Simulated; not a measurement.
**Ti (P6_3/mmc, 2 atoms in the cell): from the cell to its phonons**

Aim: the vibrations of Ti (P6_3/mmc, 2 atoms in the cell), their spectra, and whether the structure is stable.

Program: an electronic-structure code. Level of theory: DFT PBEsol, scalar-relativistic, plane waves, PAW; PAW set soft_1. Results are calculated unless marked as measured.

**1. The structure**

Symmetry: P6_3/mmc, No. 194, hexagonal system. The conventional cell has a = 2.950 Å, b = 2.950 Å, c = 4.680 Å, α = 90.00°, β = 90.00°, γ = 120.00°. Nearest to Ti lie 12 Ti at 2.89 to 2.95 Å.

**2. Bringing the structure to rest**

The cell and atoms are relaxed, since residual forces and stress would shift the frequencies.

File input.yaml:

```yaml
crystal:
  lattice:
    - [2.95, 0.0, 0.0]
    - [-1.475, 2.5547749412, 0.0]
    - [0.0, 0.0, 4.68]
  atoms:
    - { symbol: Ti, position: [0.3333333333, 0.6666666667, 0.25] }
    - { symbol: Ti, position: [0.6666666667, 0.3333333333, 0.75] }
kpoints:
  mp_grid: { grid: [21, 21, 12] }
hamiltonian:
  xc: pbesol
  pseudopotentials: { kind: paw, paw: { folder: soft_1 }, xc_functional: pbe }
scf:
  occupations: { method: gaussian, width: 0.1 }
output:
  forces: true
  stress: true
  eigenvalues: true
relax:
  adjacent_minimum: "off"
  f_tol: 0.005
  max_steps: 80
  cell: { stress_tol: 0.05 }
```

Started as:

```
dft run input.yaml --threads 4 --pin off --max-ram 8192MiB --backend cpu --events-out ev --progress --plain --runs-dir out
```

Numbers of over 12 decimals in the logs are rounded to 6 here.

The program printed:

```text
Engine: dft, x86_64-unknown-linux-gnu
Pseudopotentials: kind: paw
Pseudopotential: Ti, paw, valence charge 12, recommended cutoff 420 eV (normal), soft_1/Ti.paw
Functional definition: PBEsol
  exchange = pbesol_x
  correlation = pbesol_c
Crystal: 2 atoms, lattice volume = 35.271 Å³
Basis set: ecut = 420 eV, 687 PW (Γ), exchange–correlation on 40×40×64 points (8 copies of the dense FFT grid, shifted against one another)
Bands: 16, of which v1, the nominal top of the filled ones, is band 12 counted from 1 (11 counted from 0)
Symmetry: 24 space group operations
Space group: P63/mmc (ITA 194), of the structure as read, at distance tolerance 3.3e-5 Å
k-points: 336 of 5292
Non-local potential: Ti, projectors of the file, l = 0: 3, l = 1: 2, l = 2: 3, l = 3: 1
PAW form: soft (Blöchl's): semilocal exchange-correlation on the pseudo side does not see the compensation charge
PAW frozen core: Ti, regenerated for the run's functional, and the local potential with it (the file was generated under x = pbe(κ = 0.804, μ = 0.219515), c = pbe(β = 0.066725))
PAW one-centre angular grid: Ti, 590 points (default); XC on 64 Gauss nodes
Initial density: superposition of atomic densities (chi_scale 0.1, normalization cell)
Initial wavefunctions: pseudopotential atomic-orbital guess
Functional: x = pbesol(κ = 0.804, μ = 0.123457), c = pbesol(β = 0.046)
SCF iter   1: F=—  HF=-4948.262301 eV  |F-HF|=—  |Δ(HF+E_count)|=         —  Δρ=6.41e-2  dr2=1.51e0  ethr=3.10e-3  ⟨swp⟩=3.3  Hψ=20918  notcnv=0
preconditioner: auto → none  [metal: Δε(μ)=0.010 eV  Ē_g=3.140 eV  σ=0.100 eV  W_gap=0.06  n_scr=8 (ndim 8)  ℏωp=17.7 eV  f_vac=0.000  D(μ)=1.60/eV (n_scr^D=22)  sad-step TF]
SCF iter   2: F=—  HF=-4947.893807 eV  |F-HF|=—  |Δ(HF+E_count)|=   3.68e-1  Δρ=3.17e-2  dr2=3.97e-1  ethr=3.10e-3  ⟨swp⟩=2.5  Hψ=11013  notcnv=0  defer=20
SCF iter   3: F=—  HF=-4947.769924 eV  |F-HF|=—  |Δ(HF+E_count)|=   1.24e-1  Δρ=1.86e-3  dr2=5.96e-4  ethr=1.66e-3  ⟨swp⟩=2.2  Hψ=8408  notcnv=0  defer=20
SCF iter   4: F=—  HF=-4947.770563 eV  |F-HF|=—  |Δ(HF+E_count)|=   6.38e-4  Δρ=2.23e-4  dr2=1.06e-5  ethr=2.48e-6  ⟨swp⟩=2.2  Hψ=10964  notcnv=0  defer=18
SCF iter   5: F=—  HF=-4947.770600 eV  |F-HF|=—  |Δ(HF+E_count)|=   3.70e-5  Δρ=4.94e-5  dr2=5.68e-7  ethr=4.40e-8  ⟨swp⟩=2.0  Hψ=6685  notcnv=0  defer=18
SCF iter   6: F=-4947.770599 eV  HF=-4947.770599 eV  |F-HF|=7.29e-9  |Δ(HF+E_count)|=   2.05e-7  Δρ=7.15e-6  dr2=1.00e-8  ethr=4.17e-10  ⟨swp⟩=5.2  Hψ=23146  notcnv=0
SCF 1 converged in 6 iterations: F = -4947.770599 eV  dr2 = 1.00e-8
  greatest PAW one-centre occupation: 0.999 electrons in one spin orbital (limit 2), on the Ti atom at site 1 (counted from 0), in its partial waves of l = 0
relax step   1: F+E_penalty+E_count = -4947.77059930 eV  Δ(F+E_penalty+E_count) = +0.000e0 eV  max|allowed force component| = 7.401e-17 eV/Å  Δτ_max = 0.0000 Å  P = -5.805 GPa  Ω = 35.271 Å³  (6 SCF iters, dr2 threshold 1.00e-7 eV, accepted)
Crystal: 2 atoms, lattice volume = 31.231 Å³
Basis set: ecut = 420 eV, 615 PW (Γ), exchange–correlation on 40×40×64 points (8 copies of the dense FFT grid, shifted against one another)
Initial density: handed on by an earlier stage of this run
Initial wavefunctions: those handed on with the density
iter 1 solved again at ethr=2.74e-5 eV; its pass at ethr=3.10e-3 eV (dr2=6.59e-3 eV) is discarded
SCF iter   1: F=—  HF=-4947.745004 eV  |F-HF|=—  |Δ(HF+E_count)|=         —  Δρ=4.77e-3  dr2=6.69e-3  ethr=2.74e-5  ⟨swp⟩=1.0  Hψ=35420  notcnv=0
preconditioner: auto → none  [metal: Δε(μ)=0.004 eV  Ē_g=3.119 eV  σ=0.100 eV  W_gap=0.02  n_scr=8 (ndim 8)  ℏωp=18.8 eV  f_vac=0.000  D(μ)=1.73/eV (n_scr^D=22)]
SCF iter   2: F=—  HF=-4947.745269 eV  |F-HF|=—  |Δ(HF+E_count)|=   2.65e-4  Δρ=1.86e-3  dr2=3.96e-4  ethr=2.74e-5  ⟨swp⟩=3.0  Hψ=9796  notcnv=0
SCF iter   3: F=—  HF=-4947.746069 eV  |F-HF|=—  |Δ(HF+E_count)|=   8.00e-4  Δρ=5.21e-4  dr2=2.93e-5  ethr=1.65e-6  ⟨swp⟩=2.0  Hψ=6720  notcnv=0
SCF iter   4: F=—  HF=-4947.746172 eV  |F-HF|=—  |Δ(HF+E_count)|=   1.03e-4  Δρ=4.99e-5  dr2=7.82e-7  ethr=1.22e-7  ⟨swp⟩=2.0  Hψ=6740  notcnv=0
iter 5 did not close the SCF: its close was put off for the readings that it lacked (scf_convergence_deferred on its scf_iter line)
SCF iter   5: F=-4947.746172 eV  HF=-4947.746172 eV  |F-HF|=6.90e-9  |Δ(HF+E_count)|=   2.24e-7  Δρ=7.00e-6  dr2=8.86e-9  ethr=3.26e-9  ⟨swp⟩=2.0  Hψ=6554  notcnv=0
SCF iter   6: F=-4947.746172 eV  HF=-4947.746172 eV  |F-HF|=2.09e-11  |Δ(HF+E_count)|=   4.40e-9  Δρ=3.37e-7  dr2=1.37e-11  ethr=3.69e-11  ⟨swp⟩=1.1  Hψ=16246  notcnv=0
SCF 2 converged in 6 iterations: F = -4947.746172 eV  dr2 = 1.37e-11
relax step   2: F+E_penalty+E_count = -4947.74617193 eV  Δ(F+E_penalty+E_count) = +2.443e-2 eV  max|allowed force component| = 4.626e-16 eV/Å  Δτ_max = 0.0000 Å  P = +9.131 GPa  Ω = 31.231 Å³  energy of the carried Pulay correction = +6.238e-4 eV  (6 SCF iters, dr2 threshold 2.00e-7 eV, rejected (line search))
Crystal: 2 atoms, lattice volume = 33.585 Å³
Basis set: ecut = 420 eV, 639 PW (Γ), exchange–correlation on 40×40×64 points (8 copies of the dense FFT grid, shifted against one another)
iter 1 solved again at ethr=9.65e-6 eV; its pass at ethr=3.10e-3 eV (dr2=2.32e-3 eV) is discarded
SCF iter   1: F=—  HF=-4947.804747 eV  |F-HF|=—  |Δ(HF+E_count)|=         —  Δρ=2.72e-3  dr2=2.38e-3  ethr=9.65e-6  ⟨swp⟩=1.0  Hψ=35283  notcnv=0
preconditioner: auto → none  [metal: Δε(μ)=0.012 eV  Ē_g=2.898 eV  σ=0.100 eV  W_gap=0.07  n_scr=8 (ndim 8)  ℏωp=18.1 eV  f_vac=0.000  D(μ)=1.96/eV (n_scr^D=22)]
SCF iter   2: F=—  HF=-4947.804991 eV  |F-HF|=—  |Δ(HF+E_count)|=   2.45e-4  Δρ=1.14e-3  dr2=1.63e-4  ethr=9.65e-6  ⟨swp⟩=3.0  Hψ=9751  notcnv=0
SCF iter   3: F=—  HF=-4947.805305 eV  |F-HF|=—  |Δ(HF+E_count)|=   3.13e-4  Δρ=2.91e-4  dr2=1.10e-5  ethr=6.80e-7  ⟨swp⟩=2.0  Hψ=6611  notcnv=0
SCF iter   4: F=—  HF=-4947.805345 eV  |F-HF|=—  |Δ(HF+E_count)|=   3.98e-5  Δρ=3.06e-5  dr2=3.28e-7  ethr=4.59e-8  ⟨swp⟩=2.0  Hψ=6755  notcnv=0
SCF iter   5: F=—  HF=-4947.805345 eV  |F-HF|=—  |Δ(HF+E_count)|=   3.83e-8  Δρ=4.59e-6  dr2=4.19e-9  ethr=1.37e-9  ⟨swp⟩=2.0  Hψ=6545  notcnv=0
SCF iter   6: F=—  HF=-4947.805345 eV  |F-HF|=—  |Δ(HF+E_count)|=   2.15e-9  Δρ=2.05e-7  dr2=4.77e-12  ethr=1.00e-12  ⟨swp⟩=3.6  Hψ=25204  notcnv=0
SCF iter   7: F=-4947.805345 eV  HF=-4947.805345 eV  |F-HF|=0.00e0  |Δ(HF+E_count)|=  1.09e-11  Δρ=3.34e-8  dr2=2.81e-13  ethr=1.00e-12  ⟨swp⟩=4.1  Hψ=17953  notcnv=0
SCF 3 converged in 7 iterations: F = -4947.805345 eV  dr2 = 2.81e-13
relax step   3: F+E_penalty+E_count = -4947.80534453 eV  Δ(F+E_penalty+E_count) = -3.475e-2 eV  max|allowed force component| = 6.199e-16 eV/Å  Δτ_max = 0.0000 Å  P = -0.543 GPa  Ω = 33.585 Å³  energy of the carried Pulay correction = +2.516e-4 eV  (7 SCF iters, accepted)
[...]
relax step   4: F+E_penalty+E_count = -4947.80565855 eV  Δ(F+E_penalty+E_count) = -3.140e-4 eV  max|allowed force component| = 5.089e-16 eV/Å  Δτ_max = 0.0000 Å  P = +0.041 GPa  Ω = 33.420 Å³  energy of the carried Pulay correction = +2.770e-4 eV  (6 SCF iters, dr2 threshold 2.00e-7 eV, accepted)
[...]
relax step   5: F+E_penalty+E_count = -4947.80566367 eV  Δ(F+E_penalty+E_count) = -5.118e-6 eV  max|allowed force component| = 5.829e-16 eV/Å  Δτ_max = 0.0000 Å  P = +0.008 GPa  Ω = 33.430 Å³  energy of the carried Pulay correction = +2.756e-4 eV  (6 SCF iters, dr2 threshold 1.39e-8 eV, accepted)
Initial wavefunctions: pseudopotential atomic-orbital guess (no wavefunctions were taken with the density)
iter 1 solved again at ethr=5.77e-10 eV; its pass at ethr=3.10e-3 eV (dr2=1.38e-7 eV) is discarded
SCF iter   1: F=—  HF=-4947.805314 eV  |F-HF|=—  |Δ(HF+E_count)|=         —  Δρ=3.73e-5  dr2=4.57e-8  ethr=5.77e-10  ⟨swp⟩=3.0  Hψ=37504  notcnv=0
SCF iter   2: F=—  HF=-4947.805310 eV  |F-HF|=—  |Δ(HF+E_count)|=   4.65e-6  Δρ=1.95e-5  dr2=2.10e-8  ethr=1.90e-10  ⟨swp⟩=2.1  Hψ=8893  notcnv=0
SCF iter   3: F=—  HF=-4947.805310 eV  |F-HF|=—  |Δ(HF+E_count)|=   2.40e-8  Δρ=3.72e-6  dr2=4.20e-9  ethr=8.75e-11  ⟨swp⟩=2.0  Hψ=6727  notcnv=0
SCF iter   4: F=—  HF=-4947.805310 eV  |F-HF|=—  |Δ(HF+E_count)|=   1.40e-9  Δρ=5.60e-7  dr2=4.41e-11  ethr=1.75e-11  ⟨swp⟩=2.0  Hψ=8461  notcnv=0
iter 5 did not close the SCF: its close was put off for the readings that it lacked (scf_convergence_deferred on its scf_iter line)
SCF iter   5: F=-4947.805310 eV  HF=-4947.805310 eV  |F-HF|=9.09e-13  |Δ(HF+E_count)|=  1.64e-11  Δρ=4.48e-8  dr2=2.66e-13  ethr=1.00e-12  ⟨swp⟩=1.0  Hψ=5376  notcnv=0
SCF iter   6: F=-4947.805310 eV  HF=-4947.805310 eV  |F-HF|=9.09e-13  |Δ(HF+E_count)|=  9.09e-13  Δρ=1.37e-8  dr2=1.27e-14  ethr=1.00e-12  ⟨swp⟩=2.7  Hψ=16784  notcnv=0
SCF 6 converged in 6 iterations: F = -4947.805310 eV  dr2 = 1.27e-14
relax step   6: F+E_penalty+E_count = -4947.80530959 eV  Δ(F+E_penalty+E_count) = +3.541e-4 eV  max|allowed force component| = 5.274e-16 eV/Å  Δτ_max = 0.0000 Å  P = +0.022 GPa  Ω = 33.430 Å³  stress off target by 3.62e-2 GPa  SCF on the basis re-selected at this cell (its energy is not comparable with the rows above)  (6 SCF iters)
basis re-selected at this cell: Δ(F+E_penalty+E_count) = +3.541e-4 eV, ΔP = +0.014 GPa vs the last step (what re-selecting the basis moved, of the pressure what is left beyond the Pulay correction that the steps carried, after the strain that the cell walked since its last selection, with what the two solves' SCF thresholds leave and, on support functions, any second-order correction that the steps lacked; it is no m [...]
SCF converged after 6 iterations
Free energy (F): -4947.805310 eV
Harris-Foulkes:  -4947.805310 eV  (|F-HF|=9.09e-13)
Internal energy: -4947.795683 eV  (E = F + TS)
E sigma→0 (E₀):  -4947.800496 eV
Entropy (-TS):   -0.009627 eV (-4.813 meV/atom)
Fermi energy:    13.782416 eV
--- Per-component energies (eV) ---
  E_band       = -302.185316
  E_kinetic    = 563.577327
  E_local      = -1704.428272  (includes V_loc(G=0)·N_el)
  E_nonlocal   = 123.840526
  E_hartree    = 676.475474
  E_xc         = -230.858388
  E_vxc        = -290.447739  (∫ρ·V_xc dr)
  E_paw        = -2034.764853  (= ΣΔE_a)
  E_vpaw       = -347.677946  (= ΣTr[D̂ρ^β])
  E_aug_tail   = -0.000162  (compensation charges beyond the density's cutoff)
  E_ewald      = -2341.916105
  E_core_change = 0.278769  (= ΣΔE_core)
  E_smearing   = -0.009627  (= −TS)
  E_closure    = -0.000000  (closes the sum)
  Σ components = -4947.805310   (vs F -4947.805310, Δ=0.00e0)
--- Forces (eV/Å), atoms counted from 1 ---
  atom   1  Ti     0.00000000     0.00000000     0.00000000
  atom   2  Ti    -0.00000000    -0.00000000    -0.00000000
  max |Σ_I F_I| component: 7.40e-17 eV/Å
--- Stress (GPa, compression-positive) ---
        0.036195       0.000000       0.000000
       -0.000000       0.036195       0.000000
        0.000000       0.000000      -0.007868
  P = ⅓ Tr σ = 0.0215 GPa (0.215 kbar)
--- Band table (eV; the first three rows and the last of 336) ---
  k-point 0: bands = [... 8 lower, 7.5023, 10.9874, 14.5685, 14.5685, 14.6566, 14.7039, 15.1023, 15.1023]
  k-point 1: bands = [... 8 lower, 7.5633, 10.9634, 14.5349, 14.5349, 14.5444, 14.6691, 15.0669, 15.0669]
  k-point 2: bands = [... 8 lower, 7.7439, 10.8762, 14.2738, 14.4661, 14.4661, 14.5685, 14.9710, 14.9710]
  k-point 335: bands = [... 8 lower, 12.4682, 12.4682, 12.6341, 12.6341, 13.5775, 13.5775, 15.5227, 15.5227]
--- Relaxed structure (5 steps of the walk, 4 accepted, 1 SCFs on fresh bases) ---
  F+E_penalty+E_count = -4947.80530959 eV   max|allowed force component| = 5.274e-16 eV/Å   (the final SCF, on the basis selected at the relaxed cell)
  cell:  # Å, volume = 33.4298 Å³
    - [2.900154, 0, 0]
    - [-1.450077, 2.511607, -1.7133843063411631e-18]
    - [0, -3.1386868660793137e-18, 4.589453]
  atoms:
    - { symbol: Ti, position: [0.333333, 0.666667, 0.25] }
    - { symbol: Ti, position: [0.666667, 0.333333, 0.75] }
```

Wall time 38 s (4 threads of Intel Xeon at 2.50GHz (Skylake/Cascade Lake), shared host); peak memory 0.52 GiB; 2.2 min of CPU time.

Step by step:

| step | energy less that of the first step (eV) | largest force component (eV/Å) | pressure (GPa) | volume (Å³) |
| --- | --- | --- | --- | --- |
| 1 | 0.0000 | 0.0000 | -5.80 | 35.27 |
| 2 | 0.0244 | 0.0000 | 9.13 | 31.23 |
| 3 | -0.0347 | 0.0000 | -0.54 | 33.58 |
| 4 | -0.0351 | 0.0000 | 0.04 | 33.42 |
| 5 | -0.0351 | 0.0000 | 0.01 | 33.43 |
| 6* | -0.0347 | 0.0000 | 0.02 | 33.43 |

Relaxation steps marked * repeat the geometry before them on a plane-wave basis chosen anew for their cell, so energy and pressure can jump there. Relaxation step 2 was tried and not accepted.

The run keeps the 24 symmetry operations that it works with, so distortions that break them were not tested.

| conventional cell, symmetrised | before | after | change |
| --- | --- | --- | --- |
| a (Å) | 2.950 | 2.900 | -1.7 % |
| b (Å) | 2.950 | 2.900 | -1.7 % |
| c (Å) | 4.680 | 4.589 | -1.9 % |
| volume (Å³/atom) | 17.64 | 16.71 | -5.2 % |

Final coordinates:

```
Ti
1.0
     2.90015    0.00000    0.00000
    -1.45008    2.51161    0.00000
     0.00000    0.00000    4.58945
Ti
2
Direct
  0.33333 0.66667 0.25000
  0.66667 0.33333 0.75000
```

This step gave:

```yaml
pressure: 0.02151 GPa
volume_per_atom: 16.71 Å³
gap_on_the_k_mesh: 0 eV
```

In this step the volume went from 17.64 to 16.71 Å³/atom.

**3. Relaxing to small forces for the phonons**

Phonons need a cell at rest on their own settings, so the relaxation is repeated with tight tolerances on forces and stress on the k mesh and occupations of the first response run.

input.yaml, the sections that differ from step 2:

```yaml
crystal:
  lattice:
    - [2.9001542396, 0.0, 0.0]
    - [-1.4500771198, 2.5116072464, 0.0]
    - [0.0, 0.0, 4.589452674]
  atoms:
    - { symbol: Ti, position: [0.3333333333, 0.6666666667, 0.25] }
    - { symbol: Ti, position: [0.6666666667, 0.3333333333, 0.75] }
scf:
  occupations: { method: methfessel_paxton, width: 0.2 }
relax:
  adjacent_minimum: "off"
  f_tol: 0.001
  max_steps: 60
  cell: { stress_tol: 0.01 }
# kpoints, hamiltonian, output: as in step 2
```

The program printed:

```text
[...]
Crystal: 2 atoms, lattice volume = 33.430 Å³
Basis set: ecut = 420 eV, 627 PW (Γ), exchange–correlation on 40×40×64 points (8 copies of the dense FFT grid, shifted against one another)
Bands: 16, of which v1, the nominal top of the filled ones, is band 12 counted from 1 (11 counted from 0)
Symmetry: 24 space group operations
[...]
k-points: 336 of 5292
[...]
k-point 335: bands = [... 8 lower, 12.4674, 12.4674, 12.6331, 12.6331, 13.5774, 13.5774, 15.5221, 15.5221]
--- Relaxed structure (2 steps of the walk, 2 accepted, 1 SCFs on fresh bases) ---
[...]
cell:  # Å, volume = 33.4292 Å³
    - [2.900435, 0.0, 0.0]
    - [-1.450218, 2.511851, 0.0]
    - [0.0, 0.0, 4.588487]
  atoms:
    - { symbol: Ti, position: [0.333333, 0.666667, 0.25] }
    - { symbol: Ti, position: [0.666667, 0.333333, 0.750000] }
[key lines of the parts left out:]
SCF converged after 4 iterations
Free energy (F): -4947.798710 eV
Fermi energy:    13.786992 eV
P = ⅓ Tr σ = -0.0001 GPa (-0.001 kbar)
```

The job ended after 17 s (4 threads; peak memory 0.5 GiB; 56 s of CPU time).

Little changed from the start: no atom moved by 0.005 Å and no cell edge by 0.1 %.

Numbers from this step:

```yaml
pressure: -9.59e-5 GPa
```

The forces vanish by symmetry and the pressure is 0.000 GPa, within the tolerances set. The cell now holds 16.71 Å³/atom.

(Part 1 of 2 ends here.)

[Logs are printed without paths, hosts, clocks, repeated set-up lines and the standing remarks that a program may print on its own settings, such as how far it seeks lower states.]

[Hosts, paths, dates, database ids (printed as entryN), source tags and the programs' standing remarks are cut or masked in the printed files.]
